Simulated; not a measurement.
# Dielectric function and optical constants of GaN, part 2 of 2

What colour and refractive index does GaN have at this level of theory?

DFT, PBE, plane-wave PAW, default files, scalar-relativistic, independent-particle optical response without local fields.

So far. Step 2 (Ground state and bands): There is a gap, 1.72 eV on the path, so no carriers' term is needed. The cell is left with a pressure of 5.0 GPa, as it stands unrelaxed at this level.

## Step 3: Spectrum (continued)

Re ε, any direction against photon energy:

photon energy (eV), Re ε, any direction and a bar from the least value:
```
      0.0       6.09 #######################
      0.5       6.14 #######################
      1.0       6.30 ########################
      1.5       6.69 #########################
      2.0       7.11 ##########################
      2.5       6.82 #########################
      3.0       6.70 #########################
      3.5       6.72 #########################
      4.0       6.87 #########################
      4.5       7.18 ##########################
      5.0       7.73 ###########################
      5.5       8.71 ##############################
      6.0       8.07 ############################
      6.5       6.57 ########################
      7.0       4.48 ###################
      7.5       2.03 #############
      8.0       0.17 ########
      8.5       3.73 #################
      9.0       4.28 ###################
      9.5       0.90 ##########
     10.0      -1.20 ####
     10.5       0.20 ########
     11.0       0.83 ##########
     11.5      -1.32 ####
     12.0      -2.93 
     12.5      -2.81 
     13.0      -2.44 #
     13.5      -1.97 ##
     14.0      -1.84 ###
```

Values under 1 per cm are given as 1. The absorption coefficient, any direction by photon energy:

photon energy (eV), log10 absorption coefficient, any direction (1/cm) and a bar:
```
      0.0        0.0 
      0.5        0.0 
      1.0        0.0 
      1.5        0.9 ####
      2.0        4.6 #####################
      2.5        4.8 #######################
      3.0        5.0 #######################
      3.5        5.1 ########################
      4.0        5.2 ########################
      4.5        5.3 #########################
      5.0        5.4 #########################
      5.5        5.6 ##########################
      6.0        5.7 ###########################
      6.5        6.0 ############################
      7.0        6.0 ############################
      7.5        6.1 #############################
      8.0        6.1 #############################
      8.5        5.8 ###########################
      9.0        6.2 #############################
      9.5        6.2 #############################
     10.0        6.3 #############################
     10.5        6.2 #############################
     11.0        6.2 #############################
     11.5        6.4 ##############################
     12.0        6.4 ##############################
     12.5        6.4 ##############################
     13.0        6.4 ##############################
     13.5        6.3 ##############################
     14.0        6.3 ##############################
```

The loss function −Im 1/ε at q → 0, any direction has structure finer than the step of the table below, so its rows give means over 0.5 eV, whole bins alone (the curve runs from 0 to 14 eV). Peaks (eV: height): 8.20: 0.251, 10.45: 0.223.

The loss function −Im 1/ε at q → 0, any direction by energy loss; means over each step:

energy loss (eV), loss function −Im 1/ε at q → 0, any direction and a bar:
```
      1.0      0.000 
      1.5      0.001 
      2.0      0.017 ##
      2.5      0.027 ###
      3.0      0.032 ####
      3.5      0.035 ####
      4.0      0.037 ####
      4.5      0.038 #####
      5.0      0.040 #####
      5.5      0.047 ######
      6.0      0.057 #######
      6.5      0.073 #########
      7.0      0.094 ###########
      7.5      0.118 ##############
      8.0      0.196 #######################
      8.5      0.150 ##################
      9.0      0.091 ###########
      9.5      0.131 ################
     10.0      0.163 ####################
     10.5      0.215 ##########################
     11.0      0.190 #######################
     11.5      0.130 ################
     12.0      0.147 ##################
     12.5      0.174 #####################
     13.0      0.207 #########################
     13.5      0.251 ##############################
```

Table of reflectivity at normal incidence, any direction by photon energy; read off at these points:

| photon energy (eV) | reflectivity at normal incidence, any direction (%) |
| --- | --- |
| 0.0 | 17.9 |
| 0.5 | 18.1 |
| 1.0 | 18.5 |
| 1.5 | 19.6 |
| 2.0 | 20.9 |
| 2.5 | 20.5 |
| 3.0 | 20.4 |
| 3.5 | 20.6 |
| 4.0 | 21.1 |
| 4.5 | 22.1 |
| 5.0 | 23.8 |
| 5.5 | 27.3 |
| 6.0 | 27.9 |
| 6.5 | 32.8 |
| 7.0 | 32.8 |
| 7.5 | 34.5 |
| 8.0 | 31.0 |
| 8.5 | 17.5 |
| 9.0 | 36.5 |
| 9.5 | 34.9 |
| 10.0 | 39.0 |
| 10.5 | 28.4 |
| 11.0 | 27.6 |
| 11.5 | 42.1 |
| 12.0 | 47.8 |
| 12.5 | 50.4 |
| 13.0 | 51.2 |
| 13.5 | 49.3 |
| 14.0 | 53.5 |

At chosen wavelengths:

| wavelength (nm) | n | k | R (%) | 1/α |
| --- | --- | --- | --- | --- |
| 1550 | 2.49 | 0.000 | 18.3 | over 1 mm |
| 1064 | 2.53 | 0.000 | 18.7 | over 1 mm |
| 800 | 2.60 | 0.000 | 19.8 | 138 µm |
| 532 | 2.64 | 0.235 | 20.6 | 180 nm |
| 450 | 2.61 | 0.276 | 20.4 | 130 nm |
| 365 | 2.61 | 0.320 | 20.5 | 91 nm |
| 308 | 2.65 | 0.359 | 21.2 | 68 nm |

Rows near the edge hang on the gap, which this functional as a rule makes too small, and phonon-assisted absorption is left out.

The f-sum over the summed bands holds 7.2 of the cell's 18 electrons outside the frozen cores, 12 of which lie in bands more than 12 eV below the Fermi level, whose transitions come at higher energies. Up to 14 eV the strength has a mean oscillator energy of 7.9 eV, close to the main peak.

## Step 4: Results

| Item | Value |
| --- | --- |
| gap on the path | 1.72 eV |
| least direct gap on the path | 1.72 eV |
| electronic dielectric constant ε∞, mean over x, y and z (by symmetry where fewer were run) (independent particles) | 6.09 |
| absorption onset, first axis (α over 10⁴ cm⁻¹, or the direct gap if that lies higher) | 1.74 eV |
| main peak of Im epsilon, first axis | 9.02 eV |
| photocurrent from vertical transitions in a film 500 nm thick on a perfect mirror (two passes), AM1.5G, no front reflection, all carriers collected | 20.8 mA/cm² |

In words: At this level (PBE, independent particles) GaN has ε∞ = 6.09 and n = 2.49 at 1550 nm; absorption sets in near 1.7 eV, and Im ε peaks at 9.0 eV. The gap on the path is direct, 1.72 eV. The absorption coefficient passes 10⁴ cm⁻¹ at 1.74 eV, inside the visible range. Distinct maxima of Im ε, read by a parabola through the highest points, lie at 7.25 eV (8.4), 9.02 eV (10.0) and 11.42 eV (8.2). The f-sum over the summed bands holds 7.2 of the cell's 18 electrons outside the frozen cores, 12 of which lie in bands more than 12 eV below the Fermi level, whose transitions come at higher energies. Up to 14 eV the strength has a mean oscillator energy of 7.9 eV, close to the main peak. Excitons and phonon-assisted transitions are missing, and so are local fields; PBE gaps are as a rule too small, which pulls the onset down and ε∞ up. In the base run ε includes the program's bounded estimate of what the bands above those summed add.

Run times and hardware (PBE, GaN, 2 atoms, k-mesh 9×9×9, cutoff 420 eV), all on 4 threads of Intel Xeon at 2.50GHz (Skylake/Cascade Lake), shared host:

| run | dense mesh | wall time |
| --- | --- | --- |
| SCF and bands | – | 1.9 s |
| SCF and optical response | 10×10×10 | 7.7 s |

[Logs are printed without paths, hosts, clocks, repeated set-up lines and the standing remarks that a program may print on its own settings, such as how far it seeks lower states.]

[Hosts, paths, dates, database ids (printed as entryN), source tags and the programs' standing remarks are cut or masked in the printed files.]
